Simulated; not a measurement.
# Dielectric function and optical constants of CdTe

What colour and refractive index does CdTe have at this level of theory? The cell comes from an older database entry, whose edges can differ from later determinations, mostly by under a per cent.

Program: an electronic-structure code. Level of theory: DFT, PBE, plane-wave PAW, default files, scalar-relativistic, independent-particle optical response without local fields. Results are calculated unless marked as measured.

The database entry behind the starting cell differs from later determinations by our own check (an axis about 1.1 % short against later determinations), so it need not match the best structure at ambient conditions.

**1. Set-up**

The structure is cubic, space group F-43m (No. 216). The conventional cell has a = 6.410 Å, b = 6.410 Å, c = 6.410 Å, α = 90.00°, β = 90.00°, γ = 90.00°. Nearest to Te lie 4 Cd at 2.78 Å. Nearest to Cd lie 4 Te at 2.78 Å. Farther neighbours and most contacts between anions are not listed.

**2. Ground state and bands**

First the ground state: is it a metal or has it a gap?

This step: DFT, PBE, plane-wave PAW, default files, scalar-relativistic, ground state.

File input.yaml:

```yaml
crystal:
  lattice:
    - [0.0, 3.205, 3.205]
    - [3.205, 0.0, 3.205]
    - [3.205, 3.205, 0.0]
  atoms:
    - { symbol: Te, position: [0.75, 0.75, 0.75] }
    - { symbol: Cd, position: [0.0, 0.0, 0.0] }
kpoints:
  mp_grid: { grid: [6, 6, 6] }
  band_path:
    path:
      - [[0.0, 0.0, 0.0], [0.5, 0.0, 0.5], [0.5, 0.25, 0.75], [0.375, 0.375, 0.75], [0.0, 0.0, 0.0], [0.5, 0.5, 0.5], [0.625, 0.25, 0.625], [0.5, 0.25, 0.75], [0.5, 0.5, 0.5], [0.375, 0.375, 0.75]]
      - [[0.625, 0.25, 0.625], [0.5, 0.0, 0.5]]
    npoints: 6
scf:
  occupations: { method: fermi_dirac, width: 0.05 }
  n_extra_bands: 6
hamiltonian:
  xc: pbe
  pseudopotentials: { kind: paw }
output:
  forces: true
  stress: true
  populations: true
  write_bands: true
  write_density: true
  write_potential: true
  elf: true
  volumetric_format: npy
```

On the command line:

```sh
$ dft run input.yaml --threads 4 --pin off --max-ram 8192MiB --backend cpu --events-out ev --progress --plain --runs-dir out
```

Numbers of over 12 decimals in the logs are rounded to 6 here.

Log:

```text
scf.n_extra_bands = 6 over 18 filled bands (N_el = 36.0): the run solves 24 bands
Engine: dft, x86_64-unknown-linux-gnu
Pseudopotentials: kind: paw
Pseudopotential: Te, paw, valence charge 16, recommended cutoff 420 eV (normal), Te.paw
Pseudopotential: Cd, paw, valence charge 20, recommended cutoff 420 eV (normal), Cd.paw
Functional definition: PBE
  parameter kappa = 0.804
  parameter beta = 0.066725
  exchange = pbe_x(kappa = kappa, mu = beta*pi^2/3)
  correlation = pbe_c(beta = beta)
Crystal: 2 atoms, lattice volume = 65.844 Å³
Basis set: ecut = 420 eV, 1243 PW (Γ), exchange–correlation on 64×64×64 points (8 copies of the dense FFT grid, shifted against one another)
Bands: 24, of which v1, the nominal top of the filled ones, is band 18 counted from 1 (17 counted from 0)
Symmetry: 24 space group operations
Space group: F-43m (ITA 216), of the structure as read, at distance tolerance 4.0e-5 Å
k-points: 16 of 216 (time reversal used)
Non-local potential: Te, projectors of the file, l = 0: 2, l = 1: 2, l = 2: 2, l = 3: 2
Non-local potential: Cd, projectors of the file, l = 0: 3, l = 1: 2, l = 2: 2, l = 3: 1
PAW form: soft (Blöchl's): semilocal exchange-correlation on the pseudo side does not see the compensation charge
PAW one-centre angular grid: Te, 590 points (default); XC on 64 Gauss nodes
PAW one-centre angular grid: Cd, 590 points (default); XC on 64 Gauss nodes
Initial density: superposition of atomic densities (neutral atoms: chi_scale 0, normalization atom), corrected by the library's trained network
Initial wavefunctions: pseudopotential atomic-orbital guess
Functional: x = pbe(κ = 0.804, μ = 0.219515), c = pbe(β = 0.066725)
SCF iter   1: F=—  HF=-15235.253670 eV  |F-HF|=—  |Δ(HF+E_count)|=         —  Δρ=1.29e-3  dr2=2.63e-3  ethr=1.77e-3  ⟨swp⟩=6.3  Hψ=1853  notcnv=0  defer=1
preconditioner: auto → none  [insulator: Δε(μ)=0.855 eV  Ē_g=12.947 eV  σ=0.050 eV  W_gap=1.00  n_scr=14 (ndim 8)  ℏωp=19.4 eV  f_vac=0.179  D(μ)=0.00/eV (n_scr^D=0)  ε∞_Penn≈3.2]
SCF iter   2: F=—  HF=-15235.253024 eV  |F-HF|=—  |Δ(HF+E_count)|=   6.46e-4  Δρ=4.90e-4  dr2=1.68e-4  ethr=7.30e-6  ⟨swp⟩=2.1  Hψ=702  notcnv=0  defer=12
SCF iter   3: F=—  HF=-15235.253074 eV  |F-HF|=—  |Δ(HF+E_count)|=   4.93e-5  Δρ=1.94e-4  dr2=2.61e-5  ethr=4.66e-7  ⟨swp⟩=2.8  Hψ=646  notcnv=0  defer=12
SCF iter   4: F=—  HF=-15235.253086 eV  |F-HF|=—  |Δ(HF+E_count)|=   1.25e-5  Δρ=6.41e-5  dr2=2.56e-6  ethr=7.25e-8  ⟨swp⟩=2.0  Hψ=502  notcnv=0  defer=12
SCF iter   5: F=—  HF=-15235.253094 eV  |F-HF|=—  |Δ(HF+E_count)|=   8.17e-6  Δρ=1.53e-5  dr2=1.05e-7  ethr=7.12e-9  ⟨swp⟩=2.0  Hψ=507  notcnv=0  defer=12
SCF iter   6: F=-15235.253095 eV  HF=-15235.253095 eV  |F-HF|=1.54e-9  |Δ(HF+E_count)|=   4.69e-7  Δρ=1.93e-6  dr2=1.37e-9  ethr=2.78e-10  ⟨swp⟩=13.8  Hψ=2766  notcnv=0
SCF 1 converged in 6 iterations: F = -15235.253095 eV  dr2 = 1.37e-9
  greatest PAW one-centre occupation: 1.000 electrons in one spin orbital (limit 2), on the Cd atom at site 1 (counted from 0), in its partial waves of l = 0
NSCF: frozen V_eff on 62 k-points
SCF converged after 6 iterations
Free energy (F): -15235.253095 eV
Harris-Foulkes:  -15235.253095 eV  (|F-HF|=1.54e-9)
Internal energy: -15235.253092 eV  (E = F + TS)
E sigma→0 (E₀):  -15235.253094 eV
Entropy (-TS):   -0.000003 eV (-0.001 meV/atom)
Fermi energy:    8.406005 eV
--- Per-component energies (eV) ---
  E_band       = -775.927853
  E_kinetic    = 686.494293
  E_local      = -5346.941833  (includes V_loc(G=0)·N_el)
  E_nonlocal   = -276.785489
  E_hartree    = 2704.081748
  E_xc         = -301.590081
  E_vxc        = -326.552706  (∫ρ·V_xc dr)
  E_paw        = -8745.766225  (= ΣΔE_a)
  E_vpaw       = -920.307006  (= ΣTr[D̂ρ^β])
  E_aug_tail   = -0.000205  (compensation charges beyond the density's cutoff)
  E_ewald      = -3954.745301
  E_smearing   = -0.000003  (= −TS)
  E_closure    = -0.000000  (closes the sum)
  Σ components = -15235.253095   (vs F -15235.253095, Δ=0.00e0)
--- Forces (eV/Å), atoms counted from 1 ---
  atom   1  Te     0.00000000    -0.00000000     0.00000000
  atom   2  Cd    -0.00000000     0.00000000     0.00000000
  max |Σ_I F_I| component: 1.20e-16 eV/Å
--- Stress (GPa, compression-positive) ---
        4.258661      -0.000000      -0.000000
       -0.000000       4.258661       0.000000
       -0.000000       0.000000       4.258661
  P = ⅓ Tr σ = 4.2587 GPa (42.587 kbar)
--- Band table (eV; the first three rows and the last of 16) ---
  k-point 0: bands = [... 14 lower, -0.1717, 7.9416, 7.9416, 7.9416, 8.8134, 12.5353, 12.5353, 12.5353, ... 2 higher]
  k-point 1: bands = [... 14 lower, -0.1731, 6.1646, 7.6980, 7.6980, 9.8808, 12.6892, 12.8887, 12.8887, ... 2 higher]
  k-point 2: bands = [... 14 lower, -0.0716, 4.2320, 7.2931, 7.2931, 9.9142, 13.1775, 13.1775, 14.2889, ... 2 higher]
  k-point 15: bands = [... 14 lower, 0.4284, 3.5674, 5.6038, 5.6889, 11.7065, 11.7149, 14.7007, 14.9854, ... 2 higher]
--- Löwdin populations: 2 sites ---
  site symbol       q [e]
     0     Te     16.9339
     1     Cd     18.8446
  spilling = 0.006154 (of n_electrons = 36.000000)
```

The job ended after 2.7 s (4 threads of AMD EPYC 7R43, shared host; peak memory 0.43 GiB).

In the SCF lines HF is the Harris–Foulkes energy and dr2 the Hartree energy of the density residual, in eV; the loop may stop once dr2 is under the threshold and the program's other checks hold. Hψ counts applications of the Hamiltonian.

Numbers from this step:

| Property | Result |
| --- | --- |
| free energy | -15235.2531 eV |
| Fermi energy | 8.406 eV |
| gap by band count | 0.8718 eV |
| electrons | 36 |
| symmetry operations | 24 |
| pressure | 4.259 GPa |
| volume | 65.84 Å³ |
| gap on the path | 0.8718 eV |
| least direct gap on the path | 0.8718 eV |

There is a gap, 0.87 eV on the path, so no carriers' term is needed. The cell is left with a pressure of 4.3 GPa, as it stands unrelaxed at this level.

The electronic bands at the labelled points (eV, zero at the Fermi level; v1 is the highest filled band, c1 the lowest empty one):

```csv
point,v4,v3,v2,v1,c1,c2,c3,c4
Γ,-8.58,-0.46,-0.46,-0.46,0.41,4.13,4.13,4.13
halfway,-8.55,-3.19,-1.62,-1.62,2.51,2.87,6.08,6.08
X,-8.05,-4.93,-2.44,-2.44,2.08,2.21,8.53,8.84
halfway,-8.00,-4.87,-2.69,-2.63,2.80,2.88,7.09,7.18
W,-7.96,-4.80,-2.92,-2.80,3.91,4.21,5.14,5.83
halfway,-7.98,-4.81,-3.09,-2.41,3.04,4.13,5.95,6.41
K,-8.00,-4.83,-3.17,-2.10,2.42,4.10,6.95,7.08
halfway,-8.52,-3.57,-2.05,-0.94,2.46,4.45,4.87,4.99
Γ,-8.58,-0.46,-0.46,-0.46,0.41,4.13,4.13,4.13
halfway,-8.58,-3.27,-0.92,-0.92,1.58,4.70,4.70,4.96
L,-8.20,-5.08,-1.29,-1.29,1.39,4.73,4.73,6.62
halfway,-8.12,-4.91,-2.48,-1.62,2.48,4.31,5.56,6.54
U,-8.00,-4.83,-3.17,-2.10,2.42,4.10,6.95,7.08
halfway,-7.98,-4.81,-3.09,-2.41,3.04,4.13,5.95,6.41
W,-7.96,-4.80,-2.92,-2.80,3.91,4.21,5.14,5.83
halfway,-8.10,-4.87,-2.64,-1.81,2.85,4.11,5.57,6.83
L,-8.20,-5.08,-1.29,-1.29,1.39,4.73,4.73,6.62
halfway,-8.12,-4.91,-2.48,-1.62,2.48,4.31,5.56,6.54
K,-8.00,-4.83,-3.17,-2.10,2.42,4.10,6.95,7.08
jump to U,-8.00,-4.83,-3.17,-2.10,2.42,4.10,6.95,7.08
halfway,-8.02,-4.90,-2.74,-2.35,2.21,2.78,7.75,8.14
X,-8.05,-4.93,-2.44,-2.44,2.08,2.21,8.53,8.84
```

The electronic bands as a text plot (rows in eV, shown from -8.5 to 6.4 only):

```
    6.1 |    +      ++++  +            +     +  ++++        +
    5.5 |            ++    ++               +    +  +++    +
    4.9 |  ++             ++++++      ++++++      ++   ++++
    4.2 |++           ++++   +++++++++     ++++++++++++   ++++
    3.6 | +          ++                          ++++         +
    3.0 |  +++++    +  +   ++                   +    +         +
    2.4 |  +++++++++    +++  ++            +++++      +   +++++++
    1.8 |                      +    ++++  +            + +
    1.1 | +                     ++ +    ++              +
    0.5 |+                        +
   -0.1 |
   -0.7 |**                  **********
   -1.3 | ****             **  *** *   ******         ******
   -2.0 |  ** **        ***  **     **     * ****   ***   * ***
   -2.6 |       ********   **  *            *    *** *     *   **
   -3.2 |    *        *****           *      ********       ***
   -3.8 |     **             **
   -4.4 |       *         ***          *
   -5.1 |        *********              *************************
   -5.7 |
   -6.3 |
   -6.9 |
   -7.5 |
   -8.2 |     ***************           *************************
         Γ       X    W  K        Γ      L     U  W     L   K|U X
```

ELF in the ac plane of a cell with a along [110], b along [-110] and c along [001] of the cube at fractional y = 0.000, with atoms of Te and Cd within 0.2 Å of it. It is the smooth field of the valence electrons, not physical close to the nuclei.

Ten even steps from '0' (0.01) to '9' (0.83), each cell a mean:
```
8632223222468752223322257
5422100012345532110011235
2221000001222221100001122
1110000000111111000000111
1100000000011100000000001
0000000000000000000000000
0000000000000000000000000
0000123210000000123321000
0002566652000001456653100
0035777775200014677776410
0157654567510036654467630
0367520257620147631136741
1367400047631257520026752
2257520257522237631136632
3236754576323324764467423
6523777763256632577775246
9732467642479852356653258
```

Valence density in the ac plane of a cell with a along [110], b along [-110] and c along [001] of the cube at fractional y = 0.000, with atoms of Te and Cd within 0.2 Å of it. It is the smooth field of the valence electrons, not physical close to the nuclei.

Ten steps, logarithmic in the rise over the least value, from '0' (0 e/Å³) to '9' (22 e/Å³), each cell a mean:
```
9741000001479862100001268
6520000001256631000000136
2210000000122210000000012
0000000000000000000000000
0000000000000000000000000
0000000000000000000000000
0000000000000000000000000
0000000000000000000000000
0000001000000000001100000
0000122210000000112211000
0001244321000001234431100
0012478642100001257752100
0012589852100011369963110
1112478742111112357753211
4322245422234422234432224
8631122211368752122221257
9841111111489963111111369
```

**3. Spectrum**

With the density converged, the vertical transitions are summed over the zone.

This step: DFT, PBE, plane-wave PAW, default files, scalar-relativistic, independent-particle optical response without local fields.

input.yaml, the sections that differ from step 2:

```yaml
kpoints:
  mp_grid: { grid: [6, 6, 6] }
scf:
  occupations: { method: fixed }
output:
  optics:
    e_range: [0, 20]
    de: 0.05
    sigma: 0.1
    nscf_kmesh: { grid: [8, 8, 8] }
    bands: { spectra_wanted_up_to: 20 }
# crystal, hamiltonian: as in step 2
```

Log:

```text
[...]
Crystal: 2 atoms, lattice volume = 65.844 Å³
Basis set: ecut = 420 eV, 1243 PW (Γ)
Bands: 22, of which v1, the nominal top of the filled ones, is band 18 counted from 1 (17 counted from 0)
Symmetry: 24 space group operations
[...]
k-points: 16 of 216 (time reversal used)
[...]
SCF iter   1: F=—  HF=-15235.253594 eV  |F-HF|=—  |Δ(HF+E_count)|=         —  Δρ=1.29e-3  dr2=2.64e-3  ethr=1.77e-3  ⟨swp⟩=4.9  Hψ=1367  notcnv=0  defer=28
[...]
SCF iter   8: F=-15235.253100 eV  HF=-15235.253100 eV  |F-HF|=3.64e-12  |Δ(HF+E_count)|=  3.46e-11  Δρ=1.42e-7  dr2=7.45e-12  ethr=1.00e-12  ⟨swp⟩=4.9  Hψ=1619  notcnv=0
SCF 1 converged in 8 iterations: F = -15235.253100 eV  dr2 = 7.45e-12
[...]
NSCF: frozen V_eff on 29 k-points
output.optics: what the bands over the 50 summed would add to eps1, eps2 and the energy-loss function is held between a lower and an upper bound (7 Lanczos steps). eps1, eps2 and their loss function (loss_summed_bands) are given on every row as the summed bands alone make them. Along an axis, on a row where the two bounds hold the loss function to about 1 % of the greater of itself and 0.5 % of |1/eps|, its cell (loss_completed) is given, with the completed eps1 and eps2 that it is formed of (a cell that is left empty reads nan in the table and null in the record). The two bounds hold it so along every axis on all 401 rows up to 20.000 eV. [rest of the remark cut]
SCF converged after 8 iterations
Free energy (F): -15235.253100 eV
[...]
Internal energy: -15235.253100 eV  (E = F + TS)
E sigma→0 (E₀):  -15235.253100 eV
Fermi energy:    7.941579 eV
[...]
--- Band table (eV; the first three rows and the last of 16) ---
  k-point 0: bands = [... 14 lower, -0.1717, 7.9416, 7.9416, 7.9416, 8.8134, 12.5353, 12.5353, 12.5353]
  k-point 1: bands = [... 14 lower, -0.1731, 6.1645, 7.6980, 7.6980, 9.8808, 12.6892, 12.8887, 12.8887]
  k-point 2: bands = [... 14 lower, -0.0716, 4.2320, 7.2931, 7.2931, 9.9142, 13.1775, 13.1775, 14.2889]
  k-point 15: bands = [... 14 lower, 0.4284, 3.5674, 5.6038, 5.6889, 11.7064, 11.7149, 14.7007, 14.9854]
```

It took 13 s on 4 threads; peak memory 0.81 GiB.

This step gave:

| Item | Value |
| --- | --- |
| electronic dielectric constant ε∞, mean over x, y and z (by symmetry where fewer were run) | 9.007 |
| absorption onset, first axis (α over 10⁴ cm⁻¹, or the direct gap if that lies higher) | 0.9528 eV |
| main peak of Im epsilon, first axis | 4.531 eV |
| centre of weight of the strongest loss peak in the window | 13.63 eV |
| photocurrent from vertical transitions in a film 500 nm thick on a perfect mirror (two passes), AM1.5G, no front reflection, all carriers collected | 48.85 mA/cm² |
| least direct gap on the mesh | 0.8718 eV |
| bands summed | 50 |
| spectra valid up to | 29.71 eV |
| program's estimate of the k-sum error in Im epsilon | 0.18 % |
| electrons in the f-sum | 20.18 |

The Im ε, any direction has structure finer than the step of the table below, so its rows give means over 1 eV, whole bins alone (the curve runs from 0 to 20 eV). Peaks (eV: height): 2.8: 9.86, 4.5: 22.3, 5.8: 10.8.

Table of Im ε, any direction by photon energy; means over each step:

```csv
photon energy (eV),"Im ε, any direction"
1,0.750
2,2.56
3,8.13
4,9.65
5,11.6
6,7.97
7,4.15
8,2.11
9,1.44
10,1.03
11,0.949
12,0.668
13,0.726
14,0.685
15,0.428
16,0.436
17,0.394
18,0.364
19,0.411
```

Table of Re ε, any direction by photon energy:

photon energy (eV), Re ε, any direction and a bar from the least value:
```
      0.0        9.0 ######################
      0.5        9.3 ######################
      1.0       10.3 ########################
      1.5       10.2 ########################
      2.0       11.1 ##########################
      2.5       13.5 ##############################
      3.0        8.1 #####################
      3.5        7.3 ###################
      4.0        9.4 #######################
      4.5        7.1 ###################
      5.0       -3.0 #
      5.5        0.1 ######
      6.0       -3.0 #
      6.5       -3.6 
      7.0       -2.8 #
      7.5       -3.0 #
      8.0       -1.9 ###
      8.5       -1.6 ###
      9.0       -1.1 ####
      9.5       -1.0 #####
     10.0       -0.7 #####
     10.5       -0.4 ######
     11.0       -0.2 ######
     11.5       -0.3 ######
     12.0       -0.1 ######
     12.5        0.2 #######
     13.0        0.2 #######
     13.5        0.3 #######
     14.0        0.1 #######
     14.5        0.2 #######
     15.0        0.3 #######
     15.5        0.4 #######
     16.0        0.5 #######
     16.5        0.5 #######
     17.0        0.5 #######
     17.5        0.6 #######
     18.0        0.7 #######
     18.5        0.7 ########
     19.0        0.7 ########
     19.5        0.7 #######
     20.0        0.6 #######
```

The loss function −Im 1/ε at q → 0, any direction by energy loss; read off at these points:

energy loss (eV), loss function −Im 1/ε at q → 0, any direction and a bar:
```
     0.50       0.00 
     1.00       0.01 
     1.50       0.02 
     2.00       0.02 
     2.50       0.02 
     3.00       0.06 #
     3.50       0.07 #
     4.00       0.05 #
     4.50       0.04 #
     5.00       0.09 #
     5.50       0.15 ##
     6.00       0.10 ##
     6.50       0.13 ##
     7.00       0.17 ###
     7.50       0.17 ###
     8.00       0.26 ####
     8.50       0.31 #####
     9.00       0.42 #######
     9.50       0.50 ########
    10.00       0.70 ###########
    10.50       0.89 ##############
    11.00       1.04 #################
    11.50       1.04 #################
    12.00       1.63 ##########################
    12.10       1.70 ###########################
    12.50       1.47 #######################
    13.00       1.18 ###################
    13.35       1.34 #####################
    13.50       1.25 ####################
    14.00       1.30 #####################
    14.50       1.88 ##############################
    15.00       1.47 #######################
    15.50       1.14 ##################
    16.00       1.02 ################
    16.50       0.96 ###############
    17.00       0.96 ###############
    17.50       0.72 ############
    18.00       0.62 ##########
    18.50       0.59 #########
    19.00       0.55 #########
    19.50       0.60 ##########
    20.00       0.70 ###########
```

Values under 1 per cm are given as 1. Table of absorption coefficient, any direction by photon energy:

```csv
photon energy (eV),"absorption coefficient, any direction (1/cm)"
0.00,1
1.00,13500
2.00,70548
3.00,4.2e5
4.00,4.5e5
5.00,1.3e6
6.00,1.5e6
7.00,1.4e6
8.00,1.2e6
9.00,1.1e6
10.00,9.8e5
11.00,8.4e5
12.00,7.2e5
13.00,7.4e5
14.00,7.9e5
15.00,4.8e5
16.00,4.8e5
17.00,4.4e5
18.00,3.9e5
19.00,4.3e5
20.00,4.9e5
```

The refractive index n and extinction k by photon energy:

```csv
photon energy (eV),n,k
0.0,3.00,0
0.5,3.04,0
1.0,3.21,0.133
1.5,3.21,0.255
2.0,3.34,0.348
2.5,3.74,0.643
3.0,3.17,1.39
3.5,2.96,1.20
4.0,3.26,1.12
4.5,3.89,2.83
5.0,1.89,2.57
5.5,1.86,1.84
6.0,1.77,2.47
6.5,1.22,2.25
7.0,1.04,1.97
7.5,0.786,1.90
8.0,0.638,1.52
8.5,0.565,1.40
9.0,0.609,1.23
9.5,0.553,1.13
10.0,0.511,0.963
10.5,0.576,0.844
11.0,0.612,0.751
11.5,0.557,0.775
12.0,0.510,0.588
12.5,0.648,0.484
13.0,0.712,0.561
13.5,0.713,0.490
14.0,0.666,0.558
14.5,0.577,0.412
15.0,0.658,0.318
15.5,0.729,0.303
16.0,0.756,0.293
16.5,0.778,0.295
17.0,0.756,0.258
17.5,0.810,0.222
18.0,0.847,0.215
18.5,0.871,0.220
19.0,0.894,0.222
19.5,0.864,0.218
20.0,0.841,0.243
```

At chosen wavelengths:

```csv
wavelength (nm),n,k,R (%),1/α
1550,3.15,0.012,26.8,10 µm
1064,3.20,0.194,27.5,437 nm
800,3.22,0.262,27.9,243 nm
633,3.33,0.338,29.4,149 nm
365,2.96,1.241,31.3,23 nm
248,1.89,2.572,49.5,7.7 nm
193,1.27,2.297,51.2,6.7 nm
```

Rows near the edge hang on the gap, which this functional as a rule makes too small, and phonon-assisted absorption is left out.

A polished face would reflect 32 % of daylight and look faintly blue (CIE x = 0.295, y = 0.311 under D65).

The f-sum over the summed bands holds 20.2 of the cell's 36 electrons outside the frozen cores, 18 of which lie in bands more than 12 eV below the Fermi level, whose transitions come at higher energies. Up to 20 eV the strength has a mean oscillator energy of 5.1 eV, close to the main peak.

[end of part 1 of 2]

[Logs are printed without paths, hosts, clocks, repeated set-up lines and the standing remarks that a program may print on its own settings, such as how far it seeks lower states.]

[Hosts, paths, dates, database ids (printed as entryN), source tags and the programs' standing remarks are cut or masked in the printed files.]
